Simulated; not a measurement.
## CaO (Fm-3m): Pt_Ca, q = +1

Wanted: the geometry of Pt_Ca at charge +1 in CaO (Fm-3m), and the states that it brings. We take a cell of 54 host atoms with 1 Ca taken out and 1 Pt put in.

Main program and level: unnamed code; plane-wave PAW DFT, r2SCAN; relaxation and single points of a defect supercell at fixed charge in a uniform background.

## (1) Starting point

The cell holds 54 atoms: 26 Ca, 27 O and 1 Pt. Cell: a = 10.173 Å, b = 10.173 Å, c = 10.173 Å, α = 60.0°, β = 60.0°, γ = 60.0°. It derives from CaO (space group Fm-3m). Nearest the centre at fractional (0.667, 0.667, 0.333): Pt51 at 0.00 Å, O28 at 2.40 Å, O44 at 2.40 Å, O32 at 2.40 Å, O34 at 2.40 Å, O46 at 2.40 Å, O50 at 2.40 Å, Ca21 at 3.39 Å. The cell carries charge +1.

As a file:

```xyz
54
Lattice="0.0000 7.1931 7.1931 7.1931 0.0000 7.1931 7.1931 7.1931 0.0000" Properties=species:S:1:pos:R:3 pbc="T T T"
Ca    0.0000    0.0000    0.0000
O     2.3977    2.3977    2.3977
Ca    2.3977    2.3977    0.0000
O     4.7954    4.7954    2.3977
Ca    4.7954    4.7954    0.0000
O     7.1931    7.1931    2.3977
Ca    2.3977    0.0000    2.3977
O     4.7954    2.3977    4.7954
Ca    4.7954    2.3977    2.3977
O     7.1931    4.7954    4.7954
Ca    7.1931    4.7954    2.3977
O     9.5908    7.1931    4.7954
Ca    4.7954    0.0000    4.7954
O     7.1931    2.3977    7.1931
Ca    7.1931    2.3977    4.7954
O     9.5908    4.7954    7.1931
Ca    9.5908    4.7954    4.7954
O    11.9885    7.1931    7.1931
Ca    0.0000    2.3977    2.3977
O     2.3977    4.7954    4.7954
Ca    2.3977    4.7954    2.3977
O     4.7954    7.1931    4.7954
Ca    4.7954    7.1931    2.3977
O     7.1931    9.5908    4.7954
Ca    2.3977    2.3977    4.7954
O     4.7954    4.7954    7.1931
Ca    4.7954    4.7954    4.7954
O     7.1931    7.1931    7.1931
Ca    7.1931    7.1931    4.7954
O     9.5908    9.5908    7.1931
Ca    4.7954    2.3977    7.1931
O     7.1931    4.7954    9.5908
Ca    7.1931    4.7954    7.1931
O     9.5908    7.1931    9.5908
Ca    9.5908    7.1931    7.1931
O    11.9885    9.5908    9.5908
Ca    0.0000    4.7954    4.7954
O     2.3977    7.1931    7.1931
Ca    2.3977    7.1931    4.7954
O     4.7954    9.5908    7.1931
Ca    4.7954    9.5908    4.7954
O     7.1931   11.9885    7.1931
Ca    2.3977    4.7954    7.1931
O     4.7954    7.1931    9.5908
Ca    4.7954    7.1931    7.1931
O     7.1931    9.5908    9.5908
Ca    7.1931    9.5908    7.1931
O     9.5908   11.9885    9.5908
Ca    4.7954    4.7954    9.5908
O     7.1931    7.1931   11.9885
Pt    7.1931    7.1931    9.5908
O     9.5908    9.5908   11.9885
Ca    9.5908    9.5908    9.5908
O    11.9885   11.9885   11.9885
```

The host's dielectric constants go in as inputs: 3.85 for the electrons alone, 16.67 with the ions, computed on the host (DFPT, PBEsol, on the r2SCAN cell), and a cell off the functional's own equilibrium shifts the ionic part.

The cell's shortest repeat is 10.2 Å.

The run is spin-polarised, with the moment locked to 1 μB.

## (2) Relaxing the atoms, r2SCAN

Random displacements of about 0.05 Å break the site symmetry at the start, so that the relaxation can reach a distorted minimum if there is one. Forces are taken at one point at (¼, ¼, ¼). The cell holds 1 electron fewer than the neutral one, with a uniform background that keeps it neutral on the whole. The electron count is odd, so at least one spin is unpaired; this run locks the moment at 1 μB.

The input, qp1_M1.relax/input.yaml:

```yaml
crystal:
  lattice:
    - [0.0, 2.39769239, 2.39769239]
    - [2.39769239, 0.0, 2.39769239]
    - [2.39769239, 2.39769239, 0.0]
  atoms:
    - { symbol: Ca, position: [0.0, 0.0, 0.0] }
    - { symbol: O, position: [0.5, 0.5, 0.5] }
  supercell: [3, 3, 3]
  defects: [{ substitution: { at: 50, symbol: Pt } }]
total_charge: 1
basis:
  ecutwfc: 500
  xc_grid: 2
hamiltonian:
  xc: r2scan
  pseudopotentials: { kind: paw, paw: { folder: soft_1 } }
kpoints:
  mp_grid: { grid: [1, 1, 1], shift: [0.25, 0.25, 0.25] }
magnetization:
  spin_polarized: true
  initial_magnetization: 1
  spin_locking: { lock_magnetization: hard }
scf:
  occupations: { method: fixed }
  max_iter: 100
output:
  forces: true
  charged_corrections: { epsilon: 3.85, static_epsilon: 16.67 }
relax:
  f_tol: 0.02
  max_steps: 80
  random_displacement: { amplitude: 0.05, seed: 1429 }
checkpoint:
  write: "../qp1_M1.relax.run"
  compress: false
  write_wavefunctions: true
  write_every: 100000
```

Launch:

```console
dft run input.yaml --threads 4 --pin off --max-ram 15073MiB --backend cpu --events-out ev --progress --plain --runs-dir out
```

Numbers of over 12 decimals in the logs are rounded to 6 here.

Log:

```text
[... repeated set-up lines and file paths are left out, and long positions are rounded to six places ...]
Warning: This run holds its total moment fixed (magnetization.spin_locking.lock_magnetization: hard) and mixes its density by anderson or broyden (scf.mixing.algorithm, typed or taken by auto). [...]
Engine: dft, x86_64-unknown-linux-gnu
Pseudopotentials: kind: paw
Pseudopotential: Ca, paw, valence charge 10, recommended cutoff 500 eV (meta_gga), soft_1/Ca.paw
Pseudopotential: O, paw, valence charge 6, recommended cutoff 500 eV (meta_gga), soft_1/O.paw
Pseudopotential: Pt, paw, valence charge 18, recommended cutoff 500 eV (meta_gga), soft_1/Pt.paw
Functional definition: r2SCAN
  parameter k0 = 0.174
  parameter k1 = 0.065
  parameter a1 = 4.9479
  exchange = r2scan_x(k0 = k0, k1 = k1, a1 = a1)
  correlation = r2scan_c
Crystal: 54 atoms, lattice volume = 744.345 Å³
Basis set: ecut = 500 eV, 18883 PW (Γ), exchange–correlation on 150×150×150 points (8 copies of the dense FFT grid, shifted against one another)
Bands: 274, of which v1, the nominal top of the filled ones, is band 220 counted from 1 (219 counted from 0)
Symmetry: 1 space group operations
k-points: 1
Non-local potential: Ca, projectors of the file, l = 0: 3, l = 1: 2, l = 2: 2
Non-local potential: O, projectors of the file, l = 0: 2, l = 1: 2, l = 2: 1
Non-local potential: Pt, projectors of the file, l = 0: 3, l = 1: 2, l = 2: 2, l = 3: 1
PAW form: soft (Blöchl's): semilocal exchange-correlation on the pseudo side does not see the compensation charge
PAW frozen core: Ca, regenerated for the run's functional (the file was generated under x = pbe(κ = 0.804, μ = 0.219515), c = pbe(β = 0.066725))
PAW frozen core: O, regenerated for the run's functional (the file was generated under x = pbe(κ = 0.804, μ = 0.219515), c = pbe(β = 0.066725))
PAW frozen core: Pt, regenerated for the run's functional (the file was generated under x = pbe(κ = 0.804, μ = 0.219515), c = pbe(β = 0.066725))
PAW one-centre angular grid: Ca, 302 points (default); XC on 160 Gauss nodes
PAW one-centre angular grid: O, 302 points (default); XC on 160 Gauss nodes
PAW one-centre angular grid: Pt, 590 points (default); XC on 160 Gauss nodes
Initial density: superposition of atomic densities (chi_scale 0.1, normalization cell, long waves kept (reshape's long-wave potential 0.32 eV rms))
Starting moments: Σ|m| = 1 μB on 54 of 54 sites
Initial wavefunctions: pseudopotential atomic-orbital guess
Functional: x = r2scan, c = r2scan; τ floored in thin density (d = 2e-4 eV/Å³)
SCF iter   1: F=—  HF=-75389.759504 eV  |F-HF|=—  |Δ(HF+E_count)|=         —  Δρ=7.42e-2 (↑7.42e-2 ↓7.39e-2)  dr2=5.13e2  dr2_τ=4.01e0  dr2_m=9.71e-3  M=1.000 μB ∫|m|=1.006 μB  β_m=1.20  ethr=3.10e-3  ⟨swp⟩=8.0  Hψ=2320  notcnv=0  defer=98
preconditioner: auto → Resta (q_TF=auto, 2.498 Å⁻¹)  ε∞=3.2  [insulator: Δε(μ)=0.016 eV  Ē_g=17.869 eV  n_scr=180 (ndim 8)  ℏωp=26.5 eV  f_vac=0.000  ε∞_Penn≈3.2]
spin=Collinear: Resta preconditioning applied to the charge; magnetization (m = ρ↑ − ρ↓) channel mixes plain (no charge-response kernel on spin).
SCF iter   2: F=—  HF=-75367.404049 eV  |F-HF|=—  |Δ(HF+E_count)|=    2.24e1  Δρ=3.95e-2 (↑3.80e-2 ↓3.95e-2)  dr2=8.37e1  dr2_τ=7.48e0  dr2_m=6.02e-2  M=1.000 μB ∫|m|=1.036 μB  β_m=1.20  ethr=3.10e-3  ⟨swp⟩=4.0  Hψ=1976  notcnv=0  defer=105  κ⁻¹=1.0e0(r=1)
SCF iter   3: F=—  HF=-75358.251232 eV  |F-HF|=—  |Δ(HF+E_count)|=    9.15e0  Δρ=2.36e-2 (↑2.36e-2 ↓2.34e-2)  dr2=1.85e1  dr2_τ=2.64e-1  dr2_m=2.48e-1  M=1.000 μB ∫|m|=1.156 μB  β_m=1.20  ethr=3.10e-3  ⟨swp⟩=3.0  Hψ=1039  notcnv=0  defer=102  κ⁻¹=1.5e-2(r=2)
SCF iter   4: F=—  HF=-75356.999360 eV  |F-HF|=—  |Δ(HF+E_count)|=    1.25e0  Δρ=1.49e-2 (↑1.49e-2 ↓1.42e-2)  dr2=5.79e0  dr2_τ=7.46e-2  dr2_m=3.05e-2  M=1.000 μB ∫|m|=1.176 μB  β_m=1.20  ethr=3.10e-3  ⟨swp⟩=2.0  Hψ=1030  notcnv=0  defer=102  κ⁻¹=3.9e-3(r=3)
SCF iter   5: F=—  HF=-75357.476940 eV  |F-HF|=—  |Δ(HF+E_count)|=   4.78e-1  Δρ=9.05e-3 (↑8.98e-3 ↓9.05e-3)  dr2=2.13e0  dr2_τ=2.47e-2  dr2_m=5.10e-3  M=1.000 μB ∫|m|=1.192 μB  β_m=1.20  ethr=1.32e-3  ⟨swp⟩=2.5  Hψ=1032  notcnv=0  defer=102  κ⁻¹=4.7e-4(r=4)
SCF iter   6: F=—  HF=-75357.927076 eV  |F-HF|=—  |Δ(HF+E_count)|=   4.50e-1  Δρ=5.99e-3 (↑5.99e-3 ↓3.36e-3)  dr2=3.94e-1  dr2_τ=9.62e-3  dr2_m=3.55e-2  M=1.000 μB ∫|m|=1.209 μB  β_m=1.20  ethr=4.84e-4  ⟨swp⟩=3.5  Hψ=897  notcnv=0  defer=103  κ⁻¹=1.3e-4(r=5)
SCF iter   7: F=—  HF=-75357.990745 eV  |F-HF|=—  |Δ(HF+E_count)|=   6.37e-2  Δρ=7.43e-3 (↑7.43e-3 ↓2.94e-3)  dr2=4.44e-1  dr2_τ=9.97e-3  dr2_m=5.62e-2  M=1.000 μB ∫|m|=1.152 μB  β_m=1.20  ethr=8.99e-5  ⟨swp⟩=2.5  Hψ=963  notcnv=0  defer=105  κ⁻¹=8.2e-5(r=6)
SCF iter   8: F=—  HF=-75357.991938 eV  |F-HF|=—  |Δ(HF+E_count)|=   1.19e-3  Δρ=7.49e-3 (↑7.49e-3 ↓2.94e-3)  dr2=4.51e-1  dr2_τ=1.00e-2  dr2_m=5.64e-2  M=1.000 μB ∫|m|=1.153 μB  β_m=1.20  ethr=8.99e-5  ⟨swp⟩=1.0  Hψ=519  notcnv=0  defer=102  κ⁻¹=1.0e-7(r=7)
SCF iter   9: F=—  HF=-75357.986487 eV  |F-HF|=—  |Δ(HF+E_count)|=   5.45e-3  Δρ=7.51e-3 (↑7.51e-3 ↓2.83e-3)  dr2=4.42e-1  dr2_τ=9.50e-3  dr2_m=5.73e-2  M=1.000 μB ∫|m|=1.173 μB  β_m=1.20  ethr=8.99e-5  ⟨swp⟩=3.0  Hψ=896  notcnv=0  defer=105  κ⁻¹=4.5e-8(r=8)
SCF iter  10: F=—  HF=-75357.979419 eV  |F-HF|=—  |Δ(HF+E_count)|=   7.07e-3  Δρ=6.80e-3 (↑6.80e-3 ↓2.81e-3)  dr2=3.88e-1  dr2_τ=8.05e-3  dr2_m=4.35e-2  M=1.000 μB ∫|m|=1.194 μB  β_m=1.20  ethr=8.99e-5  ⟨swp⟩=2.5  Hψ=826  notcnv=0  defer=105  κ⁻¹=7.8e-7(r=8)
SCF iter  11: F=—  HF=-75357.968824 eV  |F-HF|=—  |Δ(HF+E_count)|=   1.06e-2  Δρ=1.30e-2 (↑1.30e-2 ↓1.62e-3)  dr2=8.52e-1  dr2_τ=3.40e-2  dr2_m=2.83e-1  M=1.000 μB ∫|m|=1.238 μB  β_m=1.20  ethr=8.84e-5  ⟨swp⟩=4.5  Hψ=985  notcnv=0  defer=105  κ⁻¹=3.5e-6(r=8)
SCF iter  12: F=—  HF=-75357.956752 eV  |F-HF|=—  |Δ(HF+E_count)|=   1.21e-2  Δρ=1.43e-2 (↑1.43e-2 ↓1.32e-3)  dr2=1.02e0  dr2_τ=4.36e-2  dr2_m=3.45e-1  M=1.000 μB ∫|m|=1.306 μB  β_m=1.20  ethr=8.84e-5  ⟨swp⟩=3.0  Hψ=1037  notcnv=0  defer=105  κ⁻¹=1.0e-5(r=8)
SCF iter  13: F=—  HF=-75357.950755 eV  |F-HF|=—  |Δ(HF+E_count)|=   6.00e-3  Δρ=4.07e-3 (↑4.07e-3 ↓1.23e-3)  dr2=8.59e-2  dr2_τ=4.33e-3  dr2_m=3.13e-2  M=1.000 μB ∫|m|=1.215 μB  β_m=1.20  ethr=8.84e-5  ⟨swp⟩=3.5  Hψ=898  notcnv=0  defer=105  κ⁻¹=1.2e-5(r=8)
SCF iter  14: F=—  HF=-75357.970956 eV  |F-HF|=—  |Δ(HF+E_count)|=   2.02e-2  Δρ=1.04e-3 (↑1.04e-3 ↓6.12e-4)  dr2=1.15e-2  dr2_τ=3.52e-4  dr2_m=1.37e-3  M=1.000 μB ∫|m|=1.206 μB  β_m=1.20  ethr=1.96e-5  ⟨swp⟩=3.0  Hψ=1035  notcnv=0  defer=105  κ⁻¹=1.7e-5(r=8)
[...]
SCF iter   2: F=—  HF=-75359.368627 eV  |F-HF|=—  |Δ(HF+E_count)|=   6.89e-4  Δρ=1.02e-4 (↑1.02e-4 ↓9.71e-5)  dr2=1.79e-4  dr2_τ=4.58e-6  dr2_m=5.04e-7  M=1.000 μB ∫|m|=1.137 μB  β_m=1.20  ethr=1.18e-7  ⟨swp⟩=2.0  Hψ=1022  notcnv=0  defer=105  κ⁻¹=1.0e0(r=1)
SCF iter   3: F=—  HF=-75359.368627 eV  |F-HF|=—  |Δ(HF+E_count)|=   1.11e-7  Δρ=6.51e-5 (↑6.24e-5 ↓6.51e-5)  dr2=6.41e-5  dr2_τ=1.66e-6  dr2_m=1.08e-7  M=1.000 μB ∫|m|=1.137 μB  β_m=1.20  ethr=4.07e-8  ⟨swp⟩=2.0  Hψ=540  notcnv=0  defer=92  κ⁻¹=2.5e-2(r=2)
SCF iter   4: F=—  HF=-75359.370128 eV  |F-HF|=—  |Δ(HF+E_count)|=   1.50e-3  Δρ=2.80e-5 (↑2.80e-5 ↓2.66e-5)  dr2=1.18e-5  dr2_τ=3.37e-7  dr2_m=4.31e-8  M=1.000 μB ∫|m|=1.137 μB  β_m=1.20  ethr=1.46e-8  ⟨swp⟩=2.0  Hψ=731  notcnv=0  defer=92  κ⁻¹=3.5e-3(r=3)
SCF iter   5: F=—  HF=-75359.370131 eV  |F-HF|=—  |Δ(HF+E_count)|=   3.58e-6  Δρ=9.19e-6 (↑8.68e-6 ↓9.19e-6)  dr2=1.70e-6  dr2_τ=3.97e-8  dr2_m=2.58e-8  M=1.000 μB ∫|m|=1.137 μB  β_m=1.20  ethr=2.68e-9  ⟨swp⟩=2.0  Hψ=724  notcnv=0  defer=92  κ⁻¹=5.7e-4(r=4)
SCF iter   6: F=—  HF=-75359.370132 eV  |F-HF|=—  |Δ(HF+E_count)|=   3.67e-7  Δρ=5.00e-6 (↑4.94e-6 ↓5.00e-6)  dr2=5.51e-7  dr2_τ=1.24e-8  dr2_m=3.99e-9  M=1.000 μB ∫|m|=1.137 μB  β_m=1.20  ethr=3.88e-10  ⟨swp⟩=2.0  Hψ=778  notcnv=0  defer=92  κ⁻¹=2.1e-4(r=5)
SCF iter   7: F=—  HF=-75359.370132 eV  |F-HF|=—  |Δ(HF+E_count)|=   1.87e-7  Δρ=2.41e-6 (↑2.41e-6 ↓2.31e-6)  dr2=6.80e-8  dr2_τ=2.71e-9  dr2_m=1.55e-9  M=1.000 μB ∫|m|=1.137 μB  β_m=1.20  ethr=2.28e-11  ⟨swp⟩=2.0  Hψ=1754  notcnv=0  κ⁻¹=2.7e-5(r=6)
SCF iter   8: F=-75359.370132 eV  HF=-75359.370132 eV  |F-HF|=1.16e-8  |Δ(HF+E_count)|=   3.41e-8  Δρ=1.48e-6 (↑1.43e-6 ↓1.48e-6)  dr2=1.73e-8  dr2_τ=8.68e-10  dr2_m=5.66e-11  M=1.000 μB ∫|m|=1.137 μB  ethr=1.55e-11  ⟨swp⟩=3.0  Hψ=1318  notcnv=0
SCF 7 converged in 8 iterations: F = -75359.370132 eV  dr2 = 1.73e-8
relax step   7: F+E_penalty+E_count = -75359.37013200 eV  Δ(F+E_penalty+E_count) = -7.707e-4 eV  max|allowed force component| = 4.608e-3 eV/Å  Δτ_max = 0.0070 Å  (8 SCF iters, accepted)
NSCF: frozen V_eff on 1 k-points
the band table was solved once a step of the walk had ended and its energy, with any forces and stress, was formed, with the checks that follow a solve (2480 applications of the Hamiltonian). They found nothing against the state; [...]
iter 1 solved again at ethr=3.93e-12 eV; its pass at ethr=3.10e-3 eV (dr2=1.72e-8 eV) is discarded
SCF iter   1: F=—  HF=-75359.370132 eV  |F-HF|=—  |Δ(HF+E_count)|=         —  Δρ=1.48e-6 (↑1.43e-6 ↓1.48e-6)  dr2=1.73e-8  dr2_τ=8.68e-10  dr2_m=5.59e-11  M=1.000 μB ∫|m|=1.137 μB  β_m=1.20  ethr=3.93e-12  ⟨swp⟩=2.5  Hψ=1956  notcnv=0
SCF iter   2: F=-75359.370132 eV  HF=-75359.370132 eV  |F-HF|=7.33e-9  |Δ(HF+E_count)|=   6.00e-9  Δρ=1.05e-6 (↑1.05e-6 ↓1.05e-6)  dr2=9.45e-9  dr2_τ=4.49e-10  dr2_m=2.64e-12  M=1.000 μB ∫|m|=1.137 μB  ethr=3.93e-12  ⟨swp⟩=2.0  Hψ=995  notcnv=0
SCF 8 converged in 2 iterations: F = -75359.370132 eV  dr2 = 9.45e-9
NSCF: frozen V_eff on 1 k-points
the band table was solved once a step of the walk had ended and its energy, with any forces and stress, was formed, with the checks that follow a solve (1754 applications of the Hamiltonian). They found nothing against the state; [...]
SCF converged after 2 iterations
Stability not checked: this state was not tested for a lower state beside it, because the mixer in use, unlike msr1, does not test its closes by its own steps (another_mixer; see scf.mixing.algorithm and scf.lower_state_search)
Magnetization: 1.0000 μB (220.0000 up, 219.0000 down)
Absolute magnetization: 1.1379 μB (∫|ρ↑−ρ↓|, with the PAW one-centre terms)
Spin contamination: 0.0053 ħ² per cell (⟨S²⟩ above its minimum at these occupations)
Per-site moments (μB) at R_I (Å): [(0.00595505, 0.949581), (-0.000105412, 0.987312), (-1.2452336020234456e-5, 0.989228), [... 51 left out ...]
Free energy (F): -75359.370132 eV
Harris-Foulkes:  -75359.370132 eV  (|F-HF|=7.33e-9)
Internal energy: -75359.370132 eV  (E = F + TS)
E sigma→0 (E₀):  -75359.370132 eV
Fermi energy:    8.551024 (↑ 8.551024, ↓ 7.992638) eV
--- Per-component energies (eV) ---
  E_band       = -3269.104918
  E_kinetic    = 11835.821506
  E_local      = -26012.879046  (includes V_loc(G=0)·N_el)
  E_nonlocal   = 3928.541565
  E_hartree    = 8820.168752
  E_xc         = -5482.752109
  E_vxc        = -7793.928039  (∫ρ·V_xc dr)
  E_paw        = -36601.112014  (= ΣΔE_a)
  E_vpaw       = -3347.488425  (= ΣTr[D̂ρ^β])
  E_aug_tail   = 0.008262  (compensation charges beyond the density's cutoff)
  E_vtau       = 480.482606  (kinetic-family band-sum trace: ∫τ·v_τ [+ j·A + Jᵃ·Aᵃ] dr)
  E_ewald      = -31840.335717
  E_core_change = -6.831331  (= ΣΔE_core)
  E_smearing   = -0.000000  (= −TS)
  E_closure    = -0.000000  (closes the sum)
  E_deformation_potential = 19.322824  (in the stress; not in F)
  Σ components = -75359.370132   (vs F -75359.370132, Δ=0.00e0)
--- Forces (eV/Å), atoms counted from 1 ---
  atom   1  Ca    -0.00015643     0.00006018    -0.00110774
  atom   2  O     -0.00056508     0.00039160    -0.00028009
  [... 25 atoms left out ...]
  atom  28  O     -0.00091391     0.00043224     0.00396489
  [... 3 atoms left out ...]
  atom  32  O     -0.00062906     0.00135396    -0.00036062
  atom  33  Ca    -0.00052651     0.00170503    -0.00166968
  atom  34  O     -0.00165147     0.00016613    -0.00032738
  atom  35  Ca    -0.00264033     0.00002631    -0.00143201
  [... 8 atoms left out ...]
  atom  44  O      0.00028460     0.00004321    -0.00057246
  atom  45  Ca     0.00152935     0.00045201    -0.00144744
  atom  46  O     -0.00051933    -0.00030661    -0.00017398
  [... 3 atoms left out ...]
  atom  50  O     -0.00092338     0.00052566    -0.00090616
  atom  51  Pt    -0.00084167    -0.00011077    -0.00183535
  [... 3 atoms left out ...]
  max |Σ_I F_I| component: 1.96e-2 eV/Å
--- Charged-cell corrections in eV (Makov–Payne, q = +1.000 e, ε = 16.670) ---
  F (periodic)     = -75359.370132  (uncorrected; the corrections below are reported, never added to it)
  E_corr1          = +0.137647  (monopole, q²α_M/2εL)
  F Makov-Payne    = -75359.232485  (F + E_corr1; no measured alignment; for a localised charge, not one spread in a band: unchecked)
  no potential alignment in this run, which stands beside a crystal: run the host's input off dft write-host-input, and read the two finished runs by dft place-levels (neither reads a slab, a wire or a sheet, whose cell leaves a vacuum)
--- Band table (eV) ---
  k-point 0 ↑: bands = ["-92.0898", "-45.6869", "-45.6810", "-45.5308", [... 266 left out ...] "15.9442", "16.0077", "16.0291", "16.0537"]
  k-point 0 ↓: bands = ["-91.6505", "-45.3257", "-45.3235", "-44.6155", [... 266 left out ...] "15.9483", "16.0087", "16.0405", "16.0705"]
--- Relaxed structure (7 steps of the walk, 7 accepted, 0 SCFs on fresh bases) ---
  F+E_penalty+E_count = -75359.37013200 eV   max|allowed force component| = 4.608e-3 eV/Å
  atoms:
    - { symbol: Ca, position: [0.002634, 0.002101, -0.002475] }
    - { symbol: O, position: [0.166790, 0.166248, 0.166082] }
    [... 25 atoms left out ...]
    - { symbol: O, position: [0.490856, 0.490405, 0.509209] }
    [... 3 atoms left out ...]
    - { symbol: O, position: [0.517040, 0.815816, 0.183781] }
    - { symbol: Ca, position: [0.334560, 0.662607, 0.336978] }
    - { symbol: O, position: [0.517187, 0.816010, 0.483057] }
    - { symbol: Ca, position: [0.334579, 0.662636, 0.665598] }
    [... 8 atoms left out ...]
    - { symbol: O, position: [0.816263, 0.516596, 0.183840] }
    - { symbol: Ca, position: [0.663115, 0.334061, 0.336993] }
    - { symbol: O, position: [0.816451, 0.516743, 0.482992] }
    [... 3 atoms left out ...]
    - { symbol: O, position: [0.842576, 0.842127, 0.157664] }
    - { symbol: Pt, position: [0.666745, 0.666311, 0.333406] }
    [... 3 atoms left out ...]
```

The job ended after 13 min (4 threads of AMD EPYC 7571, shared host; peak memory 3.3 GiB).

The steps of the relaxation:

| step | energy less that of the first step (eV) | largest force component (eV/Å) |
| --- | --- | --- |
| 1 | 0.0000 | 1.6317 |
| 2 | -0.3949 | 1.0895 |
| 3 | -1.1702 | 0.8002 |
| 4 | -1.3194 | 0.5787 |
| 5 | -1.3638 | 0.2432 |
| 6 | -1.3939 | 0.0598 |
| 7 | -1.3947 | 0.0046 |

The atoms that moved most (Å, from the sites as typed, ahead of the random displacement, the mean shift of all atoms taken out):

| atom | dx | dy | dz | length |
| --- | --- | --- | --- | --- |
| O44 | 0.245 | -0.001 | -0.001 | 0.245 |
| O46 | 0.001 | -0.245 | 0.001 | 0.245 |
| O32 | 0.000 | 0.244 | -0.001 | 0.244 |
| O34 | -0.244 | 0.000 | 0.001 | 0.244 |
| O28 | 0.000 | -0.001 | -0.132 | 0.132 |
| O50 | 0.001 | 0.000 | 0.132 | 0.132 |
| O12 | 0.022 | 0.000 | -0.033 | 0.040 |
| O38 | 0.021 | 0.000 | 0.034 | 0.040 |

The largest force component ends at 0.0046 eV/Å, within the tolerance of 0.02 eV/Å. The energy fell by 1.39 eV, counted from the randomly displaced start.

Neighbours of Pt51 at the end:

| atom | distance (Å) |
| --- | --- |
| O44 | 2.153 |
| O46 | 2.153 |
| O32 | 2.153 |
| O34 | 2.153 |
| O50 | 2.529 |
| O28 | 2.530 |
| Ca21 | 3.375 |
| Ca9 | 3.376 |
| Ca53 | 3.376 |
| Ca49 | 3.376 |
| Ca37 | 3.379 |
| Ca13 | 3.379 |
| Ca35 | 3.379 |
| Ca47 | 3.379 |
| Ca15 | 3.380 |
| Ca39 | 3.380 |

[end of part 1 of 2]

[Logs are printed without paths, hosts, clocks, repeated set-up lines and the standing remarks that a program may print on its own settings, such as how far it seeks lower states.]

[Hosts, paths, dates, database ids (printed as entryN), source tags and the programs' standing remarks are cut or masked in the printed files.]

[A defect's name tells the site on which it was built; relaxed atoms can leave that site.]

[For some hosts the program warned that the k-mesh of the response run may be too coarse for force constants and the static dielectric constant; such warnings are not shown here.]
